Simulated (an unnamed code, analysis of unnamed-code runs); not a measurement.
# Mg2P2O7 (C2/m), V_O hop (2.4 Å): attempt frequency at charge 0

Aim: the prefactor of a hop in Mg2P2O7 (C2/m) (V_O hop (2.4 Å), charge 0) from the modes of the moving atom at the start and at the top of a path found beforehand. Model: a cell of 88 host atoms with 1 O taken out.

Program: the unnamed code. Level of theory: plane-wave PAW DFT, PBEsol; finite-difference force constants of the moving atom alone. Results are calculated unless marked as measured.

## 1. Starting point

The cell holds 87 atoms: 16 Mg, 16 P and 55 O. Cell: a = 10.531 Å, b = 10.531 Å, c = 9.025 Å, α = 98.2°, β = 98.2°, γ = 104.3°. It derives from Mg2P2O7 (space group C2/m). Nearest the centre at fractional (0.596, 0.596, 0.553): P70 at 0.76 Å, O87 at 0.94 Å, O72 at 2.02 Å, O73 at 2.02 Å, P14 at 2.32 Å, Mg78 at 2.74 Å, Mg79 at 2.75 Å, O19 at 3.01 Å.

The cell's shortest repeat is 9.0 Å.

## 2. Vibrations of the moving atom at the start point

Harmonic transition-state theory takes the prefactor from the modes at the minimum and at the top. Only the moving atom is displaced, by 0.02 Å, which takes six displaced runs and a reference; the host's atoms are held.

File q0.start.modes/input.yaml:

```yaml
crystal:
  lattice:
    - [6.46385599, -8.3141615, 0.00417408]
    - [6.46385599, 8.3141615, 0.00417408]
    - [-2.10661463, 0.0, 8.77548589]
  atoms:
    - { symbol: Mg, position: [0.34120966, 0.15524761, 0.25283104] }
    - { symbol: Mg, position: [0.15521454, 0.34081035, 0.25274201] }
    - { symbol: P, position: [0.38593968, 0.386395, 0.04898296] }
    - { symbol: P, position: [0.1106898, 0.11087101, 0.45689203] }
    - { symbol: O, position: [0.45313238, 0.29875512, 0.13650214] }
    - { symbol: O, position: [0.18957966, 0.03851716, 0.36197726] }
    - { symbol: O, position: [0.03872836, 0.19031259, 0.36231378] }
    - { symbol: O, position: [0.29765732, 0.45285603, 0.13631978] }
    - { symbol: O, position: [-0.00403063, -0.0085668, -0.02881813] }
    - { symbol: O, position: [0.32588513, 0.32587434, 0.38830557] }
    - { symbol: O, position: [0.18451002, 0.18414431, 0.10283835] }
    - { symbol: Mg, position: [0.35287093, 0.16507468, 0.74405479] }
    - { symbol: Mg, position: [0.16427317, 0.35223908, 0.74423934] }
    - { symbol: P, position: [0.41370504, 0.41375815, 0.53861654] }
    - { symbol: P, position: [0.11144749, 0.11040405, 0.94346578] }
    - { symbol: O, position: [0.4799086, 0.327777, 0.63185869] }
    - { symbol: O, position: [0.19376091, 0.03953933, 0.85098569] }
    - { symbol: O, position: [0.0386749, 0.191834, 0.85193814] }
    - { symbol: O, position: [0.32786516, 0.48031826, 0.63173692] }
    - { symbol: O, position: [0.00080784, 0.00114449, 0.50940805] }
    - { symbol: O, position: [0.3137413, 0.31407378, 0.8881713] }
    - { symbol: O, position: [0.19612984, 0.19627854, 0.60536437] }
    - { symbol: Mg, position: [0.32682207, 0.6403153, 0.25954363] }
    - { symbol: Mg, position: [0.16192829, 0.84801211, 0.24960272] }
    - { symbol: P, position: [0.39067025, 0.89897574, 0.04767102] }
    - { symbol: P, position: [0.10260423, 0.62038633, 0.45487919] }
    - { symbol: O, position: [0.47915129, 0.83282052, 0.1396608] }
    - { symbol: O, position: [0.17254916, 0.53371456, 0.36325665] }
    - { symbol: O, position: [0.04550033, 0.7097885, 0.35953964] }
    - { symbol: O, position: [0.30420936, 0.96180708, 0.14228828] }
    - { symbol: O, position: [0.02018064, 0.48085798, -0.00755174] }
    - { symbol: O, position: [0.31284471, 0.80917183, 0.39372901] }
    - { symbol: O, position: [0.19291546, 0.68856555, 0.10759031] }
    - { symbol: Mg, position: [0.34604723, 0.6621021, 0.7513326] }
    - { symbol: Mg, position: [0.14646812, 0.83877774, 0.76139729] }
    - { symbol: P, position: [0.40052784, 0.88958332, 0.54421581] }
    - { symbol: P, position: [0.11646565, 0.60684222, 0.95211845] }
    - { symbol: O, position: [0.45794973, 0.80516586, 0.64650133] }
    - { symbol: O, position: [0.2027392, 0.54520252, 0.85640435] }
    - { symbol: O, position: [0.03337339, 0.6815683, 0.86279871] }
    - { symbol: O, position: [0.33607779, 0.98314658, 0.62970621] }
    - { symbol: O, position: [-0.02826164, 0.52924795, 0.49303787] }
    - { symbol: O, position: [0.30861336, 0.81273253, 0.89667837] }
    - { symbol: O, position: [0.18603818, 0.69601302, 0.60937374] }
    - { symbol: Mg, position: [0.84846298, 0.16239929, 0.24940794] }
    - { symbol: Mg, position: [0.64138172, 0.3280348, 0.25834952] }
    - { symbol: P, position: [0.89792156, 0.39047871, 0.04804913] }
    - { symbol: P, position: [0.62071252, 0.10247372, 0.45386338] }
    - { symbol: O, position: [0.96186614, 0.30461815, 0.14241682] }
    - { symbol: O, position: [0.7114979, 0.04669387, 0.35936012] }
    - { symbol: O, position: [0.53398446, 0.17232387, 0.36227678] }
    - { symbol: O, position: [0.8300827, 0.47716882, 0.14042697] }
    - { symbol: O, position: [0.47878321, 0.02199095, -0.00918209] }
    - { symbol: O, position: [0.80927632, 0.31312215, 0.39394553] }
    - { symbol: O, position: [0.68839986, 0.19230308, 0.10758424] }
    - { symbol: Mg, position: [0.83904646, 0.14735126, 0.75999848] }
    - { symbol: Mg, position: [0.66160657, 0.34608339, 0.75156175] }
    - { symbol: P, position: [0.88903924, 0.39951215, 0.54527423] }
    - { symbol: P, position: [0.60644077, 0.11686909, 0.95178541] }
    - { symbol: O, position: [0.98055105, 0.33311831, 0.6314491] }
    - { symbol: O, position: [0.68067236, 0.03329879, 0.8624567] }
    - { symbol: O, position: [0.5458677, 0.20428807, 0.85682527] }
    - { symbol: O, position: [0.80468182, 0.45769868, 0.64699061] }
    - { symbol: O, position: [0.53042002, -0.03011212, 0.48973123] }
    - { symbol: O, position: [0.81268739, 0.30851367, 0.89661171] }
    - { symbol: O, position: [0.69488655, 0.18562282, 0.60904621] }
    - { symbol: Mg, position: [0.855867, 0.66752898, 0.24303632] }
    - { symbol: Mg, position: [0.66864077, 0.85738124, 0.24241205] }
    - { symbol: P, position: [0.89173061, 0.89075201, 0.03815947] }
    - { symbol: P, position: [0.57390815, 0.57393295, 0.46797656] }
    - { symbol: O, position: [0.96781715, 0.81529403, 0.13425912] }
    - { symbol: O, position: [0.65456486, 0.5027817, 0.37449286] }
    - { symbol: O, position: [0.50188602, 0.65374025, 0.37430853] }
    - { symbol: O, position: [0.81765674, 0.96904494, 0.13359754] }
    - { symbol: O, position: [0.5029346, 0.50413858, 0.02554106] }
    - { symbol: O, position: [0.80576407, 0.80608013, 0.39515278] }
    - { symbol: O, position: [0.6935622, 0.69402711, 0.11495412] }
    - { symbol: Mg, position: [0.83455742, 0.64883552, 0.74981591] }
    - { symbol: Mg, position: [0.64878799, 0.83503649, 0.74990955] }
    - { symbol: P, position: [0.88685261, 0.88708122, 0.54901112] }
    - { symbol: P, position: [0.60869396, 0.60923939, 0.9638449] }
    - { symbol: O, position: [0.95625889, 0.80470596, 0.64257572] }
    - { symbol: O, position: [0.68745143, 0.53431492, 0.87213972] }
    - { symbol: O, position: [0.53422156, 0.68808976, 0.87179543] }
    - { symbol: O, position: [0.80464675, 0.95648231, 0.64281674] }
    - { symbol: O, position: [0.80334538, 0.80336256, 0.89165393] }
    - { symbol: O, position: [0.6653046, 0.66556159, 0.61381962] }
  symmetry: { detect: false }
basis:
  ecutwfc: 420
  xc_grid: 2
hamiltonian:
  xc: pbesol
kpoints:
  mp_grid: { grid: [1, 1, 1], shift: [0.25, 0.25, 0.25] }
scf:
  occupations: { method: fixed }
  max_iter: 150
phonons:
  supercell: [1, 1, 1]
  displaced_sites: [86]
  amplitude: 0.02
```

Launch:

```sh
$ dft run input.yaml --threads 32 --pin off --max-ram 84787MiB --backend cuda --events-out ev --progress --plain --runs-dir out --max-vram 78GiB
```

Numbers of over 12 decimals in the logs are rounded to 6 here.

Log:

```text
Engine: dft, aarch64-unknown-linux-gnu
[...]
Pseudopotential: Mg, paw, valence charge 10, recommended cutoff 420 eV (normal), Mg.paw
Pseudopotential: P, paw, valence charge 5, recommended cutoff 420 eV (normal), P.paw
Pseudopotential: O, paw, valence charge 6, recommended cutoff 420 eV (normal), O.paw
Functional definition: PBEsol
[...]
Crystal: 87 atoms, lattice volume = 943.363 Å³
Basis set: ecut = 420 eV, 18437 PW (Γ), exchange–correlation on 144×144×128 points (8 copies of the dense FFT grid, shifted against one another)
Bands: 372, of which v1, the nominal top of the filled ones, is band 285 counted from 1 (284 counted from 0)
[...]
k-points: 1
[...]
Functional: x = pbesol(κ = 0.804, μ = 0.123457), c = pbesol(β = 0.046)
[...]
SCF iter   2: F=—  HF=-73364.925990 eV  |F-HF|=—  |Δ(HF+E_count)|=   3.68e-1  Δρ=2.07e-3  dr2=3.37e-2  ethr=2.17e-4  ⟨swp⟩=3.0  Hψ=584  notcnv=0  defer=85
[...]
SCF 1 converged in 11 iterations: F = -73364.925821 eV  dr2 = 8.40e-10
[...]
SCF iter  10: F=-73364.922545 eV  HF=-73364.922545 eV  |F-HF|=2.91e-11  |Δ(HF+E_count)|=    0.00e0  Δρ=2.88e-8  dr2=6.64e-12  ethr=1.00e-12  ⟨swp⟩=4.0  Hψ=1089  notcnv=0
[...]
SCF iter   7: F=-73364.922670 eV  HF=-73364.922670 eV  |F-HF|=4.37e-11  |Δ(HF+E_count)|=  4.37e-11  Δρ=4.71e-8  dr2=1.61e-11  ethr=1.00e-12  ⟨swp⟩=5.0  Hψ=1175  notcnv=0
SCF 3 converged in 7 iterations: F = -73364.922670 eV  dr2 = 1.61e-11
[...]
SCF 6 converged in 10 iterations: F = -73364.919278 eV  dr2 = 1.03e-11
[...]
SCF 7 converged in 7 iterations: F = -73364.919419 eV  dr2 = 1.82e-11
SCF converged after 11 iterations
[...]
--- Band table (eV) ---
[...]
--- Phonons: 6 displaced members + reference (amplitude 0.02 Å, Σ member SCF iterations 49) ---
  symmetry images taken by strict's conditions (phonons.symmetry_images: auto; settled by no image being taken that strict refuses)
  force constants formed among 1 of 87 sites (O 86); the other 86 at rest. The modes move the named sites alone.
  the frequencies, the zero-point energy and the sums are of the block with the acoustic sum rule laid on its rows. Row sums over every site: 3.1e-4 eV/Å² at the most
  transpose residual: 1.4e-2 eV/Å²
  largest component of a force at the reference: 1.1e-2 eV/Å on a named site, 1.3e-2 eV/Å on a site at rest
  frequencies among the named sites at Γ of the cell (cm⁻¹): 316.90 434.35 850.23
  unstable modes among the named sites: 0
  frequencies as built, with no sum rule (cm⁻¹): 316.90 434.35 850.23
  zero-point energy: 0.099279 eV/cell   skipped modes (ω ≤ 0): 0
  not written: the harmonic force-constant file, the file of eigenvectors (these modes' are written with the force constants), the density of states and the dispersion, which are of every site
[...]
```

Run time: 4 s. Hardware: 1 × NVIDIA GB200 with 32 threads of Arm Neoverse V2, shared host; peak memory 1.7 GiB; 14 s of CPU time.

This step gave:

| Quantity | Value |
| --- | --- |
| free energy | -73364.9258 eV |
| frequencies of moving atom | 316.9, 434.3, 850.2 cm⁻¹ (negative: imaginary) |

The three modes are 317, 434 and 850 cm⁻¹: all real, a minimum for this atom with the others held.

## 3. Vibrations of the moving atom at the top of the path

The same at the top, where the mode along the path should be imaginary.

File q0.top.modes/input.yaml:

```yaml
crystal:
  lattice:
    - [6.46385599, -8.3141615, 0.00417408]
    - [6.46385599, 8.3141615, 0.00417408]
    - [-2.10661463, 0.0, 8.77548589]
  atoms:
    - { symbol: Mg, position: [0.34594352, 0.16002879, 0.2518817] }
    - { symbol: Mg, position: [0.16060358, 0.34546345, 0.2529779] }
[... 11 atom lines left out ...]
    - { symbol: P, position: [0.40718395, 0.40702728, 0.54639774] }
[... 1 atom line left out ...]
    - { symbol: O, position: [0.46703338, 0.31366514, 0.6403422] }
[... 21 atom lines left out ...]
    - { symbol: O, position: [0.46135739, 0.80709136, 0.63854207] }
[... 24 atom lines left out ...]
    - { symbol: O, position: [0.80909539, 0.46133615, 0.64089282] }
[... 6 atom lines left out ...]
    - { symbol: P, position: [0.64405337, 0.64402143, 0.44588301] }
[... 1 atom line left out ...]
    - { symbol: O, position: [0.6967847, 0.54282542, 0.34943777] }
    - { symbol: O, position: [0.54224715, 0.69538346, 0.34888146] }
[... 4 atom lines left out ...]
    - { symbol: Mg, position: [0.84271259, 0.64768412, 0.75596883] }
    - { symbol: Mg, position: [0.64731317, 0.84246293, 0.75594729] }
[... 3 atom lines left out ...]
    - { symbol: O, position: [0.69305915, 0.53869518, 0.86573726] }
    - { symbol: O, position: [0.5381517, 0.69318358, 0.8647236] }
[... 2 atom lines left out ...]
    - { symbol: O, position: [0.60689559, 0.60607465, 0.59336823] }
  symmetry: { detect: false }
basis:
  ecutwfc: 420
  xc_grid: 2
hamiltonian:
  xc: pbesol
kpoints:
  mp_grid: { grid: [1, 1, 1], shift: [0.25, 0.25, 0.25] }
scf:
  occupations: { method: fixed }
  max_iter: 150
phonons:
  supercell: [1, 1, 1]
  displaced_sites: [86]
  amplitude: 0.02
```

Log:

```text
[...]
Crystal: 87 atoms, lattice volume = 943.363 Å³
Basis set: ecut = 420 eV, 18437 PW (Γ), exchange–correlation on 144×144×128 points (8 copies of the dense FFT grid, shifted against one another)
Bands: 372, of which v1, the nominal top of the filled ones, is band 285 counted from 1 (284 counted from 0)
[...]
k-points: 1
[...]
SCF iter   2: F=—  HF=-73361.229970 eV  |F-HF|=—  |Δ(HF+E_count)|=   4.83e-1  Δρ=4.18e-3  dr2=2.60e-1  ethr=3.16e-4  ⟨swp⟩=3.0  Hψ=629  notcnv=0  defer=85
[...]
SCF 1 converged in 13 iterations: F = -73361.183866 eV  dr2 = 7.66e-10
[...]
SCF iter  12: F=-73361.182598 eV  HF=-73361.182598 eV  |F-HF|=4.37e-11  |Δ(HF+E_count)|=  1.46e-11  Δρ=2.15e-8  dr2=4.11e-12  ethr=1.00e-12  ⟨swp⟩=5.0  Hψ=1083  notcnv=0
[...]
SCF iter   8: F=-73361.183169 eV  HF=-73361.183169 eV  |F-HF|=0.00e0  |Δ(HF+E_count)|=  2.91e-11  Δρ=4.73e-8  dr2=1.82e-11  ethr=1.00e-12  ⟨swp⟩=5.0  Hψ=1154  notcnv=0
SCF 3 converged in 8 iterations: F = -73361.183169 eV  dr2 = 1.82e-11
[...]
SCF 6 converged in 11 iterations: F = -73361.177051 eV  dr2 = 4.26e-11
[...]
SCF 7 converged in 8 iterations: F = -73361.175515 eV  dr2 = 1.96e-11
SCF converged after 13 iterations
[...]
--- Band table (eV) ---
[...]
transpose residual: 2.0e-2 eV/Å²
[...]
frequencies among the named sites at Γ of the cell (cm⁻¹): -266.11 336.00 893.90
  unstable modes among the named sites: 1
  frequencies as built, with no sum rule (cm⁻¹): -266.11 336.00 893.91
  zero-point energy: 0.076245 eV/cell   skipped modes (ω ≤ 0): 1, of them read as no rigid motion or as one in doubt: 1 (1.000e0 modes/cell left out, lowest -266.11 cm⁻¹)
[...]
```

Run time: 4.7 s. Hardware: 1 × NVIDIA GB200 with 32 threads; peak memory 1.6 GiB.

Read from the output:

```
free energy                : -73361.1839 eV
frequencies of moving atom : -266.1, 336.0, 893.9 cm⁻¹ (negative: imaginary)
```

The three modes are 266i, 336 and 894 cm⁻¹: one imaginary, a saddle of first order for this atom with the others held.

## 4. Attempt frequency and hop rate

Analysis of the runs above: harmonic transition-state theory from the moving atom's modes alone (Vineyard), PBEsol.

It gives:

```yaml
attempt_frequency: 11.68 THz
```

Table of hop rate by temperature:

| temperature (K) | hop rate (1/s) |
| --- | --- |
| 200 | 5.9e-82 |
| 300 | 1.6e-50 |
| 400 | 8.3e-35 |
| 600 | 4.3e-19 |
| 800 | 3.1e-11 |
| 1000 | 1.6e-6 |

## 5. Outcome

```json
{
 "attempt frequency (attempt frequency and hop rate)": "11.7 THz"
}
```

In words: The attempt frequency, the product of the three frequencies at the start over that of the two real ones at the top (Vineyard), is 11.7 THz. With the barrier of 3.74 eV it gives 4.3e-19 hops a second at 600 K along this one path; equivalent neighbouring sites multiply that. The host's atoms were held, though they move along the path too, so the prefactor is rough. Keep in mind: one k-point off the zone centre stands for the whole zone.

[Logs are printed without paths, hosts, clocks, repeated set-up lines and the standing remarks that a program may print on its own settings, such as how far it seeks lower states.]

[Hosts, paths, dates, database ids (printed as entryN), source tags and the programs' standing remarks are cut or masked in the printed files.]
